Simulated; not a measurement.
# O_i (6-fold void) in Na2WO4 (Fd-3m), charge −2

How does the lattice of Na2WO4 (Fd-3m) respond to O_i (6-fold void) at charge −2, and which states lie at the filling edge? The model is a cell of 56 host atoms with 1 O put in.

Method: plane-wave PAW DFT, PBEsol; relaxation and single points of a defect supercell at fixed charge in a uniform background.

**1. The structure**

The cell holds 57 atoms: 16 Na, 8 W and 33 O. Its edges and angles: a = 9.109 Å, b = 9.109 Å, c = 9.109 Å, α = 90.0°, β = 90.0°, γ = 90.0°. It derives from Na2WO4 (space group Fd-3m). Nearest the centre at fractional (0.625, 0.398, 0.352): O57 at 0.00 Å, O31 at 1.99 Å, O52 at 1.99 Å, W19 at 1.99 Å, W24 at 1.99 Å, O39 at 2.20 Å, O53 at 2.20 Å, O47 at 2.39 Å. The cell carries charge −2.

Known beforehand: the electronic dielectric constant, 2.87, and the static one, 6.09, from a response run on this crystal (DFPT, PBEsol) at that run's own cell.

The cell's shortest repeat is 9.1 Å.

The run is spin-polarised, with the moment locked to 2 μB.

**2. Geometry, PBEsol**

Each atom starts 0.05 Å or so off its site in a random direction: a symmetric start keeps its symmetry, and would miss off-centre moves and Jahn–Teller distortions. Forces are taken at one point at (¼, ¼, ¼). The cell holds 2 electrons more than the neutral one, with a uniform background that keeps it neutral on the whole. The moment is locked at 2 μB to get this spin state; other moments, where tried, are runs of their own.

Input file qm2_M2.relax/input.yaml:

```yaml
crystal:
  lattice:
    - [9.1091061, 0.0, 0.0]
    - [0.0, 9.1091061, 0.0]
    - [0.0, 0.0, 9.1091061]
  atoms:
    - { symbol: Na, position: [0.125, 0.375, 0.375] }
    - { symbol: Na, position: [0.125, 0.875, 0.875] }
    - { symbol: Na, position: [0.625, 0.375, 0.875] }
    - { symbol: Na, position: [0.625, 0.875, 0.375] }
    - { symbol: Na, position: [0.375, 0.125, 0.375] }
    - { symbol: Na, position: [0.375, 0.625, 0.875] }
    - { symbol: Na, position: [0.875, 0.125, 0.875] }
    - { symbol: Na, position: [0.875, 0.625, 0.375] }
    - { symbol: Na, position: [0.375, 0.375, 0.125] }
    - { symbol: Na, position: [0.375, 0.875, 0.625] }
    - { symbol: Na, position: [0.875, 0.375, 0.625] }
    - { symbol: Na, position: [0.875, 0.875, 0.125] }
    - { symbol: Na, position: [0.125, 0.125, 0.125] }
    - { symbol: Na, position: [0.125, 0.625, 0.625] }
    - { symbol: Na, position: [0.625, 0.125, 0.625] }
    - { symbol: Na, position: [0.625, 0.625, 0.125] }
    - { symbol: W, position: [0.25, 0.25, 0.75] }
    - { symbol: W, position: [0.25, 0.75, 0.25] }
    - { symbol: W, position: [0.75, 0.25, 0.25] }
    - { symbol: W, position: [0.75, 0.75, 0.75] }
    - { symbol: W, position: [0.0, 0.0, 0.5] }
    - { symbol: W, position: [0.0, 0.5, 0.0] }
    - { symbol: W, position: [0.5, 0.0, 0.0] }
    - { symbol: W, position: [0.5, 0.5, 0.5] }
    - { symbol: O, position: [0.36328797, 0.13671203, 0.63671203] }
    - { symbol: O, position: [0.36328797, 0.63671203, 0.13671203] }
    - { symbol: O, position: [0.86328797, 0.13671203, 0.13671203] }
    - { symbol: O, position: [0.86328797, 0.63671203, 0.63671203] }
    - { symbol: O, position: [0.13671203, 0.36328797, 0.63671203] }
    - { symbol: O, position: [0.13671203, 0.86328797, 0.13671203] }
    - { symbol: O, position: [0.63671203, 0.36328797, 0.13671203] }
    - { symbol: O, position: [0.63671203, 0.86328797, 0.63671203] }
    - { symbol: O, position: [0.13671203, 0.13671203, 0.86328797] }
    - { symbol: O, position: [0.13671203, 0.63671203, 0.36328797] }
    - { symbol: O, position: [0.63671203, 0.13671203, 0.36328797] }
    - { symbol: O, position: [0.63671203, 0.63671203, 0.86328797] }
    - { symbol: O, position: [0.36328797, 0.36328797, 0.86328797] }
    - { symbol: O, position: [0.36328797, 0.86328797, 0.36328797] }
    - { symbol: O, position: [0.86328797, 0.36328797, 0.36328797] }
    - { symbol: O, position: [0.86328797, 0.86328797, 0.86328797] }
    - { symbol: O, position: [0.38671203, 0.11328797, 0.11328797] }
    - { symbol: O, position: [0.38671203, 0.61328797, 0.61328797] }
    - { symbol: O, position: [0.88671203, 0.11328797, 0.61328797] }
    - { symbol: O, position: [0.88671203, 0.61328797, 0.11328797] }
    - { symbol: O, position: [0.11328797, 0.38671203, 0.11328797] }
    - { symbol: O, position: [0.11328797, 0.88671203, 0.61328797] }
    - { symbol: O, position: [0.61328797, 0.38671203, 0.61328797] }
    - { symbol: O, position: [0.61328797, 0.88671203, 0.11328797] }
    - { symbol: O, position: [0.11328797, 0.11328797, 0.38671203] }
    - { symbol: O, position: [0.11328797, 0.61328797, 0.88671203] }
    - { symbol: O, position: [0.61328797, 0.11328797, 0.88671203] }
    - { symbol: O, position: [0.61328797, 0.61328797, 0.38671203] }
    - { symbol: O, position: [0.38671203, 0.38671203, 0.38671203] }
    - { symbol: O, position: [0.38671203, 0.88671203, 0.88671203] }
    - { symbol: O, position: [0.88671203, 0.38671203, 0.88671203] }
    - { symbol: O, position: [0.88671203, 0.88671203, 0.38671203] }
  supercell: [1, 1, 1]
  defects:
    - { interstitial: { symbol: O, position: [0.625, 0.398085, 0.351915] } }
total_charge: -2
basis:
  ecutwfc: 420
  xc_grid: 2
hamiltonian:
  xc: pbesol
kpoints:
  mp_grid: { grid: [1, 1, 1], shift: [0.25, 0.25, 0.25] }
magnetization:
  spin_polarized: true
  initial_magnetization: 2
  spin_locking: { lock_magnetization: hard }
scf:
  occupations: { method: fixed }
  max_iter: 100
output:
  forces: true
  charged_corrections: { epsilon: 2.87, static_epsilon: 6.09 }
relax:
  f_tol: 0.02
  max_steps: 80
  random_displacement: { amplitude: 0.05, seed: 8672 }
checkpoint:
  write: "../qm2_M2.relax.run"
  compress: false
  write_wavefunctions: true
  write_every: 100000
```

Started as:

```sh
$ dft run input.yaml --threads 4 --pin off --max-ram 7536MiB --backend cpu --events-out ev --progress --plain --runs-dir out
```

Numbers of over 12 decimals in the logs are rounded to 6 here.

The program printed:

```text
[... repeated set-up lines and file paths are left out, and long positions are rounded to six places ...]
Engine: dft, aarch64-unknown-linux-gnu
Pseudopotentials: kind: paw
Pseudopotential: Na, paw, valence charge 9, recommended cutoff 420 eV (normal), Na.paw
Pseudopotential: W, paw, valence charge 14, recommended cutoff 420 eV (normal), W.paw
Pseudopotential: O, paw, valence charge 6, recommended cutoff 420 eV (normal), O.paw
Functional definition: PBEsol
  exchange = pbesol_x
  correlation = pbesol_c
Crystal: 57 atoms, lattice volume = 755.835 Å³
Basis set: ecut = 420 eV, 14771 PW (Γ), exchange–correlation on 128×128×128 points (8 copies of the dense FFT grid, shifted against one another)
Bands: 286, of which v1, the nominal top of the filled ones, is band 228 counted from 1 (227 counted from 0)
Symmetry: 1 space group operations
k-points: 1
Non-local potential: Na, projectors of the file, l = 0: 3, l = 1: 2, l = 2: 1
Non-local potential: W, projectors of the file, l = 0: 3, l = 1: 2, l = 2: 2, l = 3: 1
Non-local potential: O, projectors of the file, l = 0: 2, l = 1: 2, l = 2: 1
PAW form: soft (Blöchl's): semilocal exchange-correlation on the pseudo side does not see the compensation charge
PAW frozen core: Na, regenerated for the run's functional, and the local potential with it (the file was generated under x = pbe(κ = 0.804, μ = 0.219515), c = pbe(β = 0.066725))
PAW frozen core: W, regenerated for the run's functional, and the local potential with it (the file was generated under x = pbe(κ = 0.804, μ = 0.219515), c = pbe(β = 0.066725))
PAW frozen core: O, regenerated for the run's functional, and the local potential with it (the file was generated under x = pbe(κ = 0.804, μ = 0.219515), c = pbe(β = 0.066725))
PAW one-centre angular grid: Na, 110 points (default); XC on 64 Gauss nodes
PAW one-centre angular grid: W, 590 points (default); XC on 64 Gauss nodes
PAW one-centre angular grid: O, 110 points (default); XC on 64 Gauss nodes
Initial density: superposition of atomic densities (chi_scale 0.1, normalization cell, long waves kept (reshape's long-wave potential 0.30 eV rms))
Starting moments: Σ|m| = 2 μB on 57 of 57 sites
Initial wavefunctions: pseudopotential atomic-orbital guess
Functional: x = pbesol(κ = 0.804, μ = 0.123457), c = pbesol(β = 0.046)
SCF iter   1: F=—  HF=-124241.653703 eV  |F-HF|=—  |Δ(HF+E_count)|=         —  Δρ=5.86e-2 (↑5.37e-2 ↓5.86e-2)  dr2=1.87e2  dr2_m=8.18e-1  M=2.000 μB ∫|m|=2.004 μB  β_m=0.30  ethr=3.10e-3  ⟨swp⟩=5.0  Hψ=1512  notcnv=0  defer=102
preconditioner: auto → Resta (q_TF=auto, 2.508 Å⁻¹)  ε∞=3.8  [insulator: Δε(μ)=0.219 eV  Ē_g=13.106 eV  n_scr=202 (ndim 8)  ℏωp=21.9 eV  f_vac=0.000  ε∞_Penn≈3.8]
spin=Collinear: Resta preconditioning applied to the charge; magnetization (m = ρ↑ − ρ↓) channel mixes plain (no charge-response kernel on spin).
SCF iter   2: F=—  HF=-124204.745444 eV  |F-HF|=—  |Δ(HF+E_count)|=    3.69e1  Δρ=3.31e-2 (↑3.02e-2 ↓3.31e-2)  dr2=5.28e1  dr2_m=4.47e-1  M=2.000 μB ∫|m|=2.012 μB  β_m=0.44  ethr=3.10e-3  ⟨swp⟩=3.0  Hψ=1007  notcnv=0  defer=98
SCF iter   3: F=—  HF=-124190.707886 eV  |F-HF|=—  |Δ(HF+E_count)|=    1.40e1  Δρ=1.47e-2 (↑1.47e-2 ↓1.27e-2)  dr2=6.62e0  dr2_m=2.45e-1  M=2.000 μB ∫|m|=2.082 μB  β_m=0.56  ethr=3.10e-3  ⟨swp⟩=3.0  Hψ=993  notcnv=0  defer=106
SCF iter   4: F=—  HF=-124189.546309 eV  |F-HF|=—  |Δ(HF+E_count)|=    1.16e0  Δρ=1.55e-2 (↑1.55e-2 ↓6.07e-3)  dr2=6.00e0  dr2_m=3.42e-1  M=2.000 μB ∫|m|=2.158 μB  β_m=0.57  ethr=1.45e-3  ⟨swp⟩=4.0  Hψ=1552  notcnv=0  defer=108
SCF iter   5: F=—  HF=-124189.093336 eV  |F-HF|=—  |Δ(HF+E_count)|=   4.53e-1  Δρ=1.27e-2 (↑1.27e-2 ↓3.42e-3)  dr2=3.45e0  dr2_m=2.47e-1  M=2.000 μB ∫|m|=2.193 μB  β_m=0.54  ethr=1.32e-3  ⟨swp⟩=2.5  Hψ=1227  notcnv=0  defer=110
SCF iter   6: F=—  HF=-124188.931577 eV  |F-HF|=—  |Δ(HF+E_count)|=   1.62e-1  Δρ=1.19e-2 (↑1.19e-2 ↓2.33e-3)  dr2=2.97e0  dr2_m=2.17e-1  M=2.000 μB ∫|m|=2.210 μB  β_m=0.43  ethr=7.56e-4  ⟨swp⟩=3.5  Hψ=967  notcnv=0  defer=108
SCF iter   7: F=—  HF=-124188.749382 eV  |F-HF|=—  |Δ(HF+E_count)|=   1.82e-1  Δρ=1.29e-2 (↑1.29e-2 ↓1.55e-3)  dr2=3.11e0  dr2_m=2.83e-1  M=2.000 μB ∫|m|=2.235 μB  β_m=0.72  ethr=6.52e-4  ⟨swp⟩=2.0  Hψ=576  notcnv=0  defer=105
SCF iter   8: F=—  HF=-124188.695029 eV  |F-HF|=—  |Δ(HF+E_count)|=   5.44e-2  Δρ=8.77e-3 (↑8.77e-3 ↓1.61e-3)  dr2=1.51e0  dr2_m=1.28e-1  M=2.000 μB ∫|m|=2.198 μB  β_m=0.64  ethr=6.52e-4  ⟨swp⟩=3.0  Hψ=564  notcnv=0  defer=106
SCF iter   9: F=—  HF=-124188.677327 eV  |F-HF|=—  |Δ(HF+E_count)|=   1.77e-2  Δρ=7.01e-3 (↑7.01e-3 ↓1.15e-3)  dr2=8.65e-1  dr2_m=8.23e-2  M=2.000 μB ∫|m|=2.182 μB  β_m=0.55  ethr=3.32e-4  ⟨swp⟩=2.0  Hψ=565  notcnv=0  defer=110
SCF iter  10: F=—  HF=-124188.661909 eV  |F-HF|=—  |Δ(HF+E_count)|=   1.54e-2  Δρ=5.82e-3 (↑5.82e-3 ↓6.63e-4)  dr2=6.41e-1  dr2_m=5.89e-2  M=2.000 μB ∫|m|=2.186 μB  β_m=0.54  ethr=1.90e-4  ⟨swp⟩=2.0  Hψ=544  notcnv=0  defer=105
SCF iter  11: F=—  HF=-124188.642748 eV  |F-HF|=—  |Δ(HF+E_count)|=   1.92e-2  Δρ=4.43e-3 (↑4.43e-3 ↓4.01e-4)  dr2=3.32e-1  dr2_m=3.39e-2  M=2.000 μB ∫|m|=2.154 μB  β_m=0.47  ethr=1.41e-4  ⟨swp⟩=2.0  Hψ=483  notcnv=0  defer=104
SCF iter  12: F=—  HF=-124188.638282 eV  |F-HF|=—  |Δ(HF+E_count)|=   4.47e-3  Δρ=3.22e-3 (↑3.22e-3 ↓2.02e-4)  dr2=1.49e-1  dr2_m=1.78e-2  M=2.000 μB ∫|m|=2.151 μB  β_m=0.74  ethr=7.29e-5  ⟨swp⟩=1.5  Hψ=555  notcnv=0  defer=103
SCF iter  13: F=—  HF=-124188.640092 eV  |F-HF|=—  |Δ(HF+E_count)|=   1.81e-3  Δρ=3.69e-3 (↑3.69e-3 ↓3.60e-4)  dr2=2.18e-1  dr2_m=2.36e-2  M=2.000 μB ∫|m|=2.158 μB  β_m=0.55  ethr=3.27e-5  ⟨swp⟩=2.5  Hψ=481  notcnv=0  defer=109
SCF iter  14: F=—  HF=-124188.636705 eV  |F-HF|=—  |Δ(HF+E_count)|=   3.39e-3  Δρ=2.70e-3 (↑2.70e-3 ↓1.66e-4)  dr2=1.17e-1  dr2_m=1.27e-2  M=2.000 μB ∫|m|=2.153 μB  β_m=0.58  ethr=3.27e-5  ⟨swp⟩=1.0  Hψ=477  notcnv=0  defer=103
SCF iter  15: F=—  HF=-124188.635534 eV  |F-HF|=—  |Δ(HF+E_count)|=   1.17e-3  Δρ=1.65e-3 (↑1.65e-3 ↓1.18e-4)  dr2=4.11e-2  dr2_m=4.73e-3  M=2.000 μB ∫|m|=2.146 μB  β_m=0.61  ethr=2.56e-5  ⟨swp⟩=1.0  Hψ=477  notcnv=0  defer=102
SCF iter  16: F=—  HF=-124188.635665 eV  |F-HF|=—  |Δ(HF+E_count)|=   1.31e-4  Δρ=1.78e-3 (↑1.78e-3 ↓1.24e-4)  dr2=5.81e-2  dr2_m=5.41e-3  M=2.000 μB ∫|m|=2.148 μB  β_m=0.43  ethr=9.02e-6  ⟨swp⟩=2.5  Hψ=480  notcnv=0  defer=103
SCF iter  17: F=—  HF=-124188.635220 eV  |F-HF|=—  |Δ(HF+E_count)|=   4.45e-4  Δρ=4.95e-4 (↑4.95e-4 ↓8.30e-5)  dr2=4.67e-3  dr2_m=4.21e-4  M=2.000 μB ∫|m|=2.146 μB  β_m=0.25  ethr=9.02e-6  ⟨swp⟩=1.0  Hψ=477  notcnv=0  defer=102
[...]
relax step  16: F+E_penalty+E_count = -124193.61791588 eV  Δ(F+E_penalty+E_count) = +3.043e-3 eV  max|allowed force component| = 2.501e-1 eV/Å  Δτ_max = 0.0538 Å  (10 SCF iters, dr2 threshold 1.58e-5 eV, rejected (line search))
relax step  17: F+E_penalty+E_count = -124193.62523873 eV  Δ(F+E_penalty+E_count) = -4.280e-3 eV  max|allowed force component| = 5.472e-2 eV/Å  Δτ_max = 0.0253 Å  (13 SCF iters, accepted)
relax step  18: F+E_penalty+E_count = -124193.62316617 eV  Δ(F+E_penalty+E_count) = +2.073e-3 eV  max|allowed force component| = 1.987e-1 eV/Å  Δτ_max = 0.0312 Å  (14 SCF iters, rejected (line search))
relax step  19: F+E_penalty+E_count = -124193.62573186 eV  Δ(F+E_penalty+E_count) = -4.931e-4 eV  max|allowed force component| = 2.912e-2 eV/Å  Δτ_max = 0.0131 Å  (13 SCF iters, accepted)
SCF iter   1: F=—  HF=-124193.623993 eV  |F-HF|=—  |Δ(HF+E_count)|=         —  Δρ=1.37e-4 (↑1.01e-4 ↓1.37e-4)  dr2=1.85e-4  dr2_m=3.96e-5  M=2.000 μB ∫|m|=2.091 μB  β_m=0.30  ethr=1.26e-6  ⟨swp⟩=4.0  Hψ=948  notcnv=0  defer=112
SCF iter   2: F=—  HF=-124193.624004 eV  |F-HF|=—  |Δ(HF+E_count)|=   1.09e-5  Δρ=1.01e-4 (↑1.01e-4 ↓9.63e-5)  dr2=1.65e-4  dr2_m=2.85e-5  M=2.000 μB ∫|m|=2.091 μB  β_m=0.37  ethr=4.06e-8  ⟨swp⟩=1.5  Hψ=613  notcnv=0  defer=93
SCF iter   3: F=—  HF=-124193.624006 eV  |F-HF|=—  |Δ(HF+E_count)|=   2.02e-6  Δρ=1.31e-4 (↑1.31e-4 ↓6.70e-5)  dr2=3.88e-4  dr2_m=3.36e-5  M=2.000 μB ∫|m|=2.091 μB  β_m=0.32  ethr=3.61e-8  ⟨swp⟩=2.0  Hψ=628  notcnv=0  defer=93
SCF iter   4: F=—  HF=-124193.624013 eV  |F-HF|=—  |Δ(HF+E_count)|=   7.09e-6  Δρ=3.00e-5 (↑3.00e-5 ↓2.24e-5)  dr2=1.75e-5  dr2_m=2.07e-6  M=2.000 μB ∫|m|=2.091 μB  β_m=0.33  ethr=3.61e-8  ⟨swp⟩=2.0  Hψ=533  notcnv=0  defer=93
SCF iter   5: F=—  HF=-124193.625824 eV  |F-HF|=—  |Δ(HF+E_count)|=   1.81e-3  Δρ=7.15e-6 (↑7.15e-6 ↓6.41e-6)  dr2=9.21e-7  dr2_m=7.12e-8  M=2.000 μB ∫|m|=2.091 μB  β_m=0.36  ethr=3.84e-9  ⟨swp⟩=2.0  Hψ=678  notcnv=0  defer=93
SCF iter   6: F=—  HF=-124193.625824 eV  |F-HF|=—  |Δ(HF+E_count)|=   4.58e-8  Δρ=4.71e-6 (↑3.85e-6 ↓4.71e-6)  dr2=2.86e-7  dr2_m=3.43e-8  M=2.000 μB ∫|m|=2.091 μB  β_m=0.50  ethr=2.02e-10  ⟨swp⟩=3.0  Hψ=830  notcnv=0  defer=93
SCF iter   7: F=—  HF=-124193.625824 eV  |F-HF|=—  |Δ(HF+E_count)|=   7.82e-8  Δρ=1.96e-6 (↑1.96e-6 ↓1.72e-6)  dr2=1.10e-7  dr2_m=6.80e-9  M=2.000 μB ∫|m|=2.091 μB  β_m=0.47  ethr=2.19e-11  ⟨swp⟩=3.5  Hψ=1435  notcnv=0
SCF iter   8: F=-124193.625824 eV  HF=-124193.625824 eV  |F-HF|=3.57e-9  |Δ(HF+E_count)|=   7.29e-9  Δρ=8.33e-7 (↑8.33e-7 ↓6.21e-7)  dr2=1.73e-8  dr2_m=9.14e-10  M=2.000 μB ∫|m|=2.091 μB  ethr=2.19e-11  ⟨swp⟩=3.0  Hψ=1232  notcnv=0
SCF 20 converged in 8 iterations: F = -124193.625824 eV  dr2 = 1.73e-8
relax step  20: F+E_penalty+E_count = -124193.62582364 eV  Δ(F+E_penalty+E_count) = -9.178e-5 eV  max|allowed force component| = 1.399e-2 eV/Å  Δτ_max = 0.0030 Å  (8 SCF iters, accepted)
NSCF: frozen V_eff on 1 k-points
the band table was solved once a step of the walk had ended and its energy, with any forces and stress, was formed, with the checks that follow a solve (2276 applications of the Hamiltonian). They found nothing against the state; [...]
SCF converged after 8 iterations
Stability checked in part: among states of this total moment the steps that led to this state did not find it unstable. No probe was made; neither looks for a lower state of another moment (fixed_total_moment; see scf.lower_state_search)
Magnetization: 2.0000 μB (229.0000 up, 227.0000 down)
Absolute magnetization: 2.0962 μB (∫|ρ↑−ρ↓|, with the PAW one-centre terms)
Spin contamination: 0.0056 ħ² per cell (⟨S²⟩ above its minimum at these occupations)
Per-site moments (μB) at R_I (Å): [(0.000344928, 0.915464), (0.000211112, 0.975315), (0.00104521, 0.907957), [... 54 left out ...]
Free energy (F): -124193.625824 eV
Harris-Foulkes:  -124193.625824 eV  (|F-HF|=3.57e-9)
Internal energy: -124193.625824 eV  (E = F + TS)
E sigma→0 (E₀):  -124193.625824 eV
Fermi energy:    8.259992 (↑ 9.527994, ↓ 5.603621) eV
--- Per-component energies (eV) ---
  E_band       = -5736.397712
  E_kinetic    = 11296.108120
  E_local      = -40311.891735  (includes V_loc(G=0)·N_el)
  E_nonlocal   = 3475.785697
  E_hartree    = 14198.485828
  E_xc         = -5140.664705
  E_vxc        = -5786.380471  (∫ρ·V_xc dr)
  E_paw        = -76565.373594  (= ΣΔE_a)
  E_vpaw       = -2807.070233  (= ΣTr[D̂ρ^β])
  E_aug_tail   = 0.080917  (compensation charges beyond the density's cutoff)
  E_ewald      = -31149.970289
  E_core_change = 3.813939  (= ΣΔE_core)
  E_smearing   = -0.000000  (= −TS)
  E_closure    = 0.000000  (closes the sum)
  E_deformation_potential = -28.737320  (in the stress; not in F)
  Σ components = -124193.625824   (vs F -124193.625824, Δ=0.00e0)
--- Forces (eV/Å), atoms counted from 1 ---
  atom   1  Na     0.00023766     0.00035615     0.00037975
  atom   2  Na    -0.00001632     0.00027684     0.00019424
  [... 13 atoms left out ...]
  atom  16  Na    -0.00109873    -0.00199606     0.00156832
  [... 2 atoms left out ...]
  atom  19  W     -0.00478353     0.00999134     0.00029452
  [... 4 atoms left out ...]
  atom  24  W      0.00813460     0.00716237    -0.01399621
  [... 6 atoms left out ...]
  atom  31  O      0.00412887     0.00105228     0.00253806
  [... 3 atoms left out ...]
  atom  35  O      0.00246811     0.00113070    -0.00147055
  [... 3 atoms left out ...]
  atom  39  O     -0.00261068    -0.00478953    -0.00316627
  [... 7 atoms left out ...]
  atom  47  O      0.00104809    -0.00216294     0.00302709
  [... 4 atoms left out ...]
  atom  52  O     -0.00877422    -0.00307867     0.00605374
  atom  53  O      0.00014750     0.00253120     0.00158236
  [... 3 atoms left out ...]
  atom  57  O      0.00113875    -0.00650140     0.00238114
  max |Σ_I F_I| component: 2.67e-4 eV/Å
--- Charged-cell corrections in eV (Makov–Payne, q = -2.000 e, ε = 6.090) ---
  F (periodic)     = -124193.625824  (uncorrected; the corrections below are reported, never added to it)
  E_corr1          = +1.472969  (monopole, q²α_M/2εL)
  F Makov-Payne    = -124192.152855  (F + E_corr1; no measured alignment; for a localised charge, not one spread in a band: unchecked)
  no potential alignment in this run, which stands beside a crystal: run the host's input off dft write-host-input, and read the two finished runs by dft place-levels (neither reads a slab, a wire or a sheet, whose cell leaves a vacuum)
--- Band table (eV) ---
  k-point 0 ↑: bands = ["-68.4957", "-68.4849", "-68.4649", "-68.4533", [... 278 left out ...] "14.7655", "14.8646", "14.9816", "15.0410"]
  k-point 0 ↓: bands = ["-68.4868", "-68.4730", "-68.4383", "-68.4232", [... 278 left out ...] "14.7897", "14.8789", "15.0022", "15.0657"]
--- Relaxed structure (20 steps of the walk, 17 accepted, 0 SCFs on fresh bases) ---
  F+E_penalty+E_count = -124193.62582364 eV   max|allowed force component| = 1.399e-2 eV/Å
  atoms:
    - { symbol: Na, position: [0.125103, 0.374079, 0.375787] }
    - { symbol: Na, position: [0.124724, 0.874748, 0.874171] }
    [... 13 atoms left out ...]
    - { symbol: Na, position: [0.626256, 0.623960, 0.117902] }
    [... 2 atoms left out ...]
    - { symbol: W, position: [0.745137, 0.263246, 0.256104] }
    [... 4 atoms left out ...]
    - { symbol: W, position: [0.503826, 0.491512, 0.492562] }
    [... 6 atoms left out ...]
    - { symbol: O, position: [0.637150, 0.324475, 0.096186] }
    [... 3 atoms left out ...]
    - { symbol: O, position: [0.633299, 0.141936, 0.368911] }
    [... 3 atoms left out ...]
    - { symbol: O, position: [0.882257, 0.355666, 0.369061] }
    [... 7 atoms left out ...]
    - { symbol: O, position: [0.614027, 0.377291, 0.612919] }
    [... 4 atoms left out ...]
    - { symbol: O, position: [0.615682, 0.655726, 0.443831] }
    - { symbol: O, position: [0.368343, 0.379601, 0.396665] }
    [... 3 atoms left out ...]
    - { symbol: O, position: [0.624398, 0.460080, 0.303360] }
```

The job ended after 9.3 min (4 threads of Arm Neoverse V1, shared host; peak memory 2.5 GiB).

[end of part 1 of 2]

[Logs are printed without paths, hosts, clocks, repeated set-up lines and the standing remarks that a program may print on its own settings, such as how far it seeks lower states.]

[Hosts, paths, dates, database ids (printed as entryN), source tags and the programs' standing remarks are cut or masked in the printed files.]

[A defect's name tells the site on which it was built; relaxed atoms can leave that site.]

[For some hosts the program warned that the k-mesh of the response run may be too coarse for force constants and the static dielectric constant; such warnings are not shown here.]
